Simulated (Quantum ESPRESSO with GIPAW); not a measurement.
# 19F and 23Na NMR of NaMgSO4F, calculated, part 2 of 2

Wanted: NMR shieldings for each site of NaMgSO4F.

Quantum ESPRESSO with GIPAW; PBEsol.

So far. Step 2 (The SCF step): It converged in 28 cycles to an estimated accuracy of 7e-11 Ry, on 8 irreducible k-points.

### 3. GIPAW: job nmr

Level of this step: DFT, PBEsol, plane-wave PAW (pslibrary 1.0.0 recipes), scalar-relativistic, GIPAW shieldings (Quantum ESPRESSO with GIPAW).

The job finds the current that a weak uniform field induces (applied as a long wave, q_gipaw) and the field that this current makes at each nucleus. On atoms with p or d valence electrons much of the paramagnetic part arises close to the nucleus, where the PAW partial waves rebuild the true states. pawproj makes the reconstruction use the PAW data sets' own projectors.

Input file nmr.in:

```
&inputgipaw
  job = 'nmr'
  prefix = 'x'
  tmp_dir = './tmp/'
  restart_mode = 'from_scratch'
  verbosity = 'low'
  q_gipaw = 0.01
  spline_ps = .true.
  conv_threshold = 1.0d-11
  use_nmr_macroscopic_shape = .false.
  pawproj(1) = .true.
  pawproj(2) = .true.
  pawproj(3) = .true.
  pawproj(4) = .true.
  pawproj(5) = .true.
/
```

Run with:

```console
$ mpirun -np 4 gipaw.x -in nmr.in > nmr.out
```

Log:

```text
[banner, memory and clock lines left out]
[a note of our patched build left out]

     Parallelizing q-star over 1 images

     IMPORTANT: XC functional enforced from input :
     Exchange-correlation= PBESOL
                           (   1   4  10   8   0   0   0)
     Any further DFT definition will be discarded
     Please, verify this is what you really want

     Check: negative core charge=   -0.000006
[...]
alpha_pv=    143.9521 eV

     spline_ps is .false., expect some extrapolation errors

     q-space interpolation up to    90.00 Rydberg

     GIPAW job: nmr
     NMR macroscopic correction: no
[...]
Computing the magnetic susceptibility     isolve=0    ethr=  0.1000E-10
     Starting from scratch
     k-point #    1 of     8      pool #  1    cpu time:       2.1
[...]
End of magnetic susceptibility calculation

     f-sum rule (1st term):
           -93.5393         -0.0000          0.0038
             0.0000        -93.5382          0.0000
             0.0045          0.0000        -93.5367

     f-sum rule (2nd term):
            -3.2573          0.0000         -0.0035
             0.0000         -3.2639          0.0000
            -0.0038          0.0000         -3.2514

     f-sum rule (should be   -96.7850):
           -96.7966         -0.0000          0.0004
             0.0000        -96.8020          0.0000
             0.0007          0.0000        -96.7881

[... susceptibilities left out ...]
     Contributions to the NMR chemical shifts: -------------------------------

     Macroscopic shape contribution in ppm:                    0.00
             0.0000          0.0000          0.0000
             0.0000          0.0000          0.0000
             0.0000          0.0000          0.0000

     Core contribution in ppm:

     Atom  1  S   pos: (  0.218475 -0.279277  0.897303)  core sigma:         978.84
     Atom  2  S   pos: (  0.484020  0.279277  0.299101)  core sigma:         978.84
     Atom  3  Mg  pos: ( -0.265546  0.000000  0.598202)  core sigma:         412.20
     Atom  4  Mg  pos: (  0.000000  0.000000 -0.000000)  core sigma:         412.20
     Atom  5  Na  pos: (  0.218475  0.268813  0.897303)  core sigma:         376.66
     Atom  6  Na  pos: (  0.484020 -0.268813  0.299101)  core sigma:         376.66
     Atom  7  F   pos: (  0.218475  0.666434  0.897303)  core sigma:         305.83
     Atom  8  F   pos: (  0.484020 -0.666434  0.299101)  core sigma:         305.83
     Atom  9  O   pos: (  0.085933 -0.118348  0.722352)  core sigma:         270.50
     Atom 10  O   pos: (  0.351016 -0.118348  1.072254)  core sigma:         270.50
     Atom 11  O   pos: (  0.616562  0.118348  0.474052)  core sigma:         270.50
     Atom 12  O   pos: (  0.351479  0.118348  0.124150)  core sigma:         270.50
     Atom 13  O   pos: (  0.395820 -0.435613  0.760152)  core sigma:         270.50
     Atom 14  O   pos: (  0.041130 -0.435613  1.034455)  core sigma:         270.50
     Atom 15  O   pos: (  0.306675  0.435613  0.436253)  core sigma:         270.50
     Atom 16  O   pos: (  0.661365  0.435613  0.161949)  core sigma:         270.50

     Bare contribution in ppm:

     Atom  1  S   pos: (  0.218475 -0.279277  0.897303)  bare sigma:         -58.89
[...]
Atom  2  S   pos: (  0.484020  0.279277  0.299101)  bare sigma:         -58.89
[...]
Atom  3  Mg  pos: ( -0.265546  0.000000  0.598202)  bare sigma:          96.14
[...]
Atom  4  Mg  pos: (  0.000000  0.000000 -0.000000)  bare sigma:          96.14
[...]
Atom  5  Na  pos: (  0.218475  0.268813  0.897303)  bare sigma:         126.24
[...]
Atom  6  Na  pos: (  0.484020 -0.268813  0.299101)  bare sigma:         126.24
[...]
Atom  7  F   pos: (  0.218475  0.666434  0.897303)  bare sigma:         100.09
[...]
Atom  8  F   pos: (  0.484020 -0.666434  0.299101)  bare sigma:         100.09
[...]
Atom  9  O   pos: (  0.085933 -0.118348  0.722352)  bare sigma:          21.65
[...]
Atom 10  O   pos: (  0.351016 -0.118348  1.072254)  bare sigma:          21.65
[...]
Atom 11  O   pos: (  0.616562  0.118348  0.474052)  bare sigma:          21.65
[...]
Atom 12  O   pos: (  0.351479  0.118348  0.124150)  bare sigma:          21.65
[...]
Atom 13  O   pos: (  0.395820 -0.435613  0.760152)  bare sigma:          22.82
[...]
Atom 14  O   pos: (  0.041130 -0.435613  1.034455)  bare sigma:          22.82
[...]
Atom 15  O   pos: (  0.306675  0.435613  0.436253)  bare sigma:          22.82
[...]
Atom 16  O   pos: (  0.661365  0.435613  0.161949)  bare sigma:          22.82
[...]
Diamagnetic contribution in ppm:

     Atom  1  S   pos: (  0.218475 -0.279277  0.897303)  dia sigma:          -4.34
[...]
Atom  2  S   pos: (  0.484020  0.279277  0.299101)  dia sigma:          -4.34
[...]
Atom  3  Mg  pos: ( -0.265546  0.000000  0.598202)  dia sigma:         169.12
[...]
Atom  5  Na  pos: (  0.218475  0.268813  0.897303)  para_oo sigma:          -2.07
[...]
Atom  6  Na  pos: (  0.484020 -0.268813  0.299101)  para_oo sigma:          -2.07
[...]
Atom  7  F   pos: (  0.218475  0.666434  0.897303)  para_oo sigma:          -2.32
[...]
Atom  8  F   pos: (  0.484020 -0.666434  0.299101)  para_oo sigma:          -2.32
[...]
Atom  9  O   pos: (  0.085933 -0.118348  0.722352)  para_oo sigma:          -3.73
[...]
Atom 10  O   pos: (  0.351016 -0.118348  1.072254)  para_oo sigma:          -3.73
[...]
Atom 11  O   pos: (  0.616562  0.118348  0.474052)  para_oo sigma:          -3.73
[...]
Atom 12  O   pos: (  0.351479  0.118348  0.124150)  para_oo sigma:          -3.73
[...]
Atom 13  O   pos: (  0.395820 -0.435613  0.760152)  para_oo sigma:          -3.65
[...]
Atom 14  O   pos: (  0.041130 -0.435613  1.034455)  para_oo sigma:          -3.65
[...]
Atom 15  O   pos: (  0.306675  0.435613  0.436253)  para_oo sigma:          -3.65
[...]
Atom 16  O   pos: (  0.661365  0.435613  0.161949)  para_oo sigma:          -3.65
[...]
Paramagnetic US L_R Q_R contribution in ppm:

     Atom  1  S   pos: (  0.218475 -0.279277  0.897303)  para_lq sigma:          40.71
[...]
Atom  2  S   pos: (  0.484020  0.279277  0.299101)  para_lq sigma:          40.71
[...]
Atom  3  Mg  pos: ( -0.265546  0.000000  0.598202)  para_lq sigma:        -363.95
[...]
Atom  4  Mg  pos: (  0.000000  0.000000 -0.000000)  para_lq sigma:        -363.95
[...]
Atom  5  Na  pos: (  0.218475  0.268813  0.897303)  para_lq sigma:        -659.89
[...]
Atom  6  Na  pos: (  0.484020 -0.268813  0.299101)  para_lq sigma:        -659.89
[...]
Atom  7  F   pos: (  0.218475  0.666434  0.897303)  para_lq sigma:        -298.44
[...]
Atom  8  F   pos: (  0.484020 -0.666434  0.299101)  para_lq sigma:        -298.44
[...]
Atom  9  O   pos: (  0.085933 -0.118348  0.722352)  para_lq sigma:        -211.88
[...]
Atom 10  O   pos: (  0.351016 -0.118348  1.072254)  para_lq sigma:        -211.88
[...]
Atom 11  O   pos: (  0.616562  0.118348  0.474052)  para_lq sigma:        -211.88
[...]
Atom 12  O   pos: (  0.351479  0.118348  0.124150)  para_lq sigma:        -211.88
[...]
Atom 13  O   pos: (  0.395820 -0.435613  0.760152)  para_lq sigma:        -212.09
[...]
Atom 14  O   pos: (  0.041130 -0.435613  1.034455)  para_lq sigma:        -212.09
[...]
Atom 15  O   pos: (  0.306675  0.435613  0.436253)  para_lq sigma:        -212.09
[...]
Atom 16  O   pos: (  0.661365  0.435613  0.161949)  para_lq sigma:        -212.09
[...]
Total NMR chemical shifts in ppm: ---------------------------------------
     (adopting the Simpson convention for anisotropy and asymmetry)-----------

     Atom  1  S   pos: (  0.218475 -0.279277  0.897303)  Total sigma:         107.56
            99.5454         -0.0000         14.3865
             0.0000        101.9834         -0.0000
            -9.4416         -0.0000        121.1486

     S       1    anisotropy:     20.80    eta:    0.1959
[...]
Atom  2  S   pos: (  0.484020  0.279277  0.299101)  Total sigma:         107.56
[... its tensor is left out ...]
     Atom  3  Mg  pos: ( -0.265546  0.000000  0.598202)  Total sigma:         566.75
           554.8946          3.2078        -14.6104
             3.9391        560.5215        -10.3565
           -10.4710        -10.6248        584.8386

     Mg      3    anisotropy:     39.61    eta:    0.2438
[...]
Atom  4  Mg  pos: (  0.000000  0.000000 -0.000000)  Total sigma:         566.75
[... its tensor is left out ...]
     Atom  5  Na  pos: (  0.218475  0.268813  0.897303)  Total sigma:         556.07
           550.4868          0.0000         -0.6467
             0.0000        573.4193          0.0000
            -1.1292          0.0000        544.2952

     Na      5    anisotropy:     26.03    eta:    0.3712
[...]
Atom  6  Na  pos: (  0.484020 -0.268813  0.299101)  Total sigma:         556.07
[... its tensor is left out ...]
     Atom  7  F   pos: (  0.218475  0.666434  0.897303)  Total sigma:         345.05
           337.3816         -0.0000        -13.3677
             0.0000        338.9106          0.0000
           -11.9531          0.0000        358.8719

     F       7    anisotropy:     29.52    eta:    0.3755
[...]
Atom  8  F   pos: (  0.484020 -0.666434  0.299101)  Total sigma:         345.05
[... its tensor is left out ...]
     Atom  9  O   pos: (  0.085933 -0.118348  0.722352)  Total sigma:          79.22
            66.5612        -35.7033         40.7805
           -33.7810         77.0130        -46.9159
            42.7924        -49.2680         94.0958

     O       9    anisotropy:    127.97    eta:    0.0055
[...]
Atom 10  O   pos: (  0.351016 -0.118348  1.072254)  Total sigma:          79.22
[... its tensor is left out ...]
     Atom 11  O   pos: (  0.616562  0.118348  0.474052)  Total sigma:          79.22
[... its tensor is left out ...]
     Atom 12  O   pos: (  0.351479  0.118348  0.124150)  Total sigma:          79.22
[... its tensor is left out ...]
     Atom 13  O   pos: (  0.395820 -0.435613  0.760152)  Total sigma:          83.82
            94.7712        -49.0494        -44.9179
           -49.8346         78.6148         31.6487
           -46.6846         34.0648         78.0797

     O      13    anisotropy:    130.56    eta:    0.1252
[...]
Atom 14  O   pos: (  0.041130 -0.435613  1.034455)  Total sigma:          83.82
[... its tensor is left out ...]
     Atom 15  O   pos: (  0.306675  0.435613  0.436253)  Total sigma:          83.82
[... its tensor is left out ...]
     Atom 16  O   pos: (  0.661365  0.435613  0.161949)  Total sigma:          83.82
[... its tensor is left out ...]
```

It took 35 min on 4 MPI ranks of Arm Neoverse V1, shared host; peak memory 0.96 GiB.

The f-sum rule is met to 0.017 of 96.8 (0.02 %). Converged shieldings require that this miss be small, but a small miss does not prove them.

From the symmetric part of each tensor, with principal values σ11 ≤ σ22 ≤ σ33: σ_iso is their mean, the span is σ33 − σ11 and the skew 3(σ_iso − σ22)/span. (gipaw.x prints an anisotropy in another convention.)

| site | atom no. | atoms in cell | σ_iso (ppm) | span (ppm) | skew |
| --- | --- | --- | --- | --- | --- |
| S | 1 | 2 | 107.6 | 22.2 | 0.75 |
| Mg | 3 | 2 | 566.8 | 42.8 | 0.70 |
| Na | 5 | 2 | 556.1 | 29.2 | 0.56 |
| F | 7 | 2 | 345.1 | 33.2 | 0.55 |
| O(1) | 9 | 4 | 79.2 | 128.2 | 0.99 |
| O(2) | 13 | 4 | 83.8 | 136.0 | 0.84 |

The macroscopic shape term is switched off. For a spherical sample the valence susceptibility of this run would add about 8 ppm to every site, a rough estimate, since the susceptibility converges slowly and lacks part of the PAW terms. Differences within the crystal don't depend on it, but shieldings of different compounds can't be compared to better than a few ppm without it.

In this run the largest span is that of O(2) (site symmetry 1), with principal values 34.9, 45.8 and 170.9 ppm. On O(1) the most shielded direction lies along its short bond to S: a field along the bond can't mix the bonding orbital with those across it, so the paramagnetic term is smallest there. On O(2) the most shielded direction lies along its short bond to S: a field along the bond can't mix the bonding orbital with those across it, so the paramagnetic term is smallest there.

23Na, 17O, 25Mg and 33S also have a quadrupolar coupling here. It is not given: on PAW files the efg job of this gipaw.x leaves out the augmentation charge of neighbouring atoms and can miss by tens of per cent.

### 4. NMR parameters by site

A shielding is counted from the bare nucleus and a shift from a reference compound, with the opposite sign. A fitted line does better than one reference, as its slope takes up part of the functional's error.

Shifts follow from reference lines fitted to measured solids with this functional and these files. 19F: δ = (90.6 − σ) / 1.258, zero at CFCl3, fitted to 14 measured values, from BaF2, BaLiF3, CdF2, InF3, K3YF6, KF, LiF, MgF2 and NaF and others, with a scatter of 7.1 ppm r.m.s. (CaF2 and ScF3 fall off this line, as semilocal functionals put their cations' empty d or f shells too low, and are left out), on σ without the shape term. Kinds of site that fitted badly were split off after the misses were seen, so the scatter is that of the points kept.

Covalently bonded atoms count as neighbours within 1.18 times the sum of their radii. Otherwise a cation's neighbours lie within 1.2 times its shortest bond (1.3 for large cations, each anion's radius taken off where they differ), and an anion's are the cations that count it.

| site | atom no. | atoms in cell | surroundings | bonds (Å) | δ_iso (ppm) |
| --- | --- | --- | --- | --- | --- |
| S | 1 | 2 | SO4 | 1.49 to 1.50 | - |
| Mg | 3 | 2 | MgF2O4 | 1.91 to 2.15 | - |
| Na | 5 | 2 | NaFO6 | 2.18 to 2.74 | - |
| F | 7 | 2 | bound to Mg2Na | 1.91 to 2.18 | -202.4 |
| O(1) | 9 | 4 | non-bridging on S; 3 neighbours | 1.49 to 2.44 | - |
| O(2) | 13 | 4 | non-bridging on S; 4 neighbours | 1.50 to 2.74 | - |

The 2 O sites spread over 4.6 ppm in shielding, from O(1) (least shielded) to O(2).

Simulated spectrum, 19F MAS at 30 kHz, 7.05 T (282.5 MHz), lines broadened by 2 ppm; rigid lattice, with dipolar and J couplings left out: a single narrow line at -202.4 ppm.

### 5. What came out

```
19F shift                         : -202.4 ppm
23Na shielding without shape term : 556.1 ppm
17O shielding without shape term  : 79.2, 83.8 ppm
25Mg shielding without shape term : 566.8 ppm
33S shielding without shape term  : 107.6 ppm
```

**Reading.** 19F has one site (bound to Mg2Na), with isotropic shift -202.4 ppm. No sound run at another cutoff or mesh is at hand, so convergence rests on the f-sum rule and on experience with these files. This build of gipaw.x prints that it is not audited and that its numbers are no references by themselves. It also reports spline_ps as false although the input sets it; why was not traced.

[Banner, clock, file and message-heading lines were taken out of the pw.x and gipaw.x logs.]

[Logs are printed without paths, hosts, clocks, repeated set-up lines and the standing remarks that a program may print on its own settings, such as how far it seeks lower states.]

[Hosts, paths, dates, database ids (printed as entryN), source tags and the programs' standing remarks are cut or masked in the printed files.]

[Where no reference line passes its bar on scatter, no shift is given, so a measured shift of this compound may stand uncompared.]

[This study's Quantum ESPRESSO runs used a patched development version (8.0dev).]
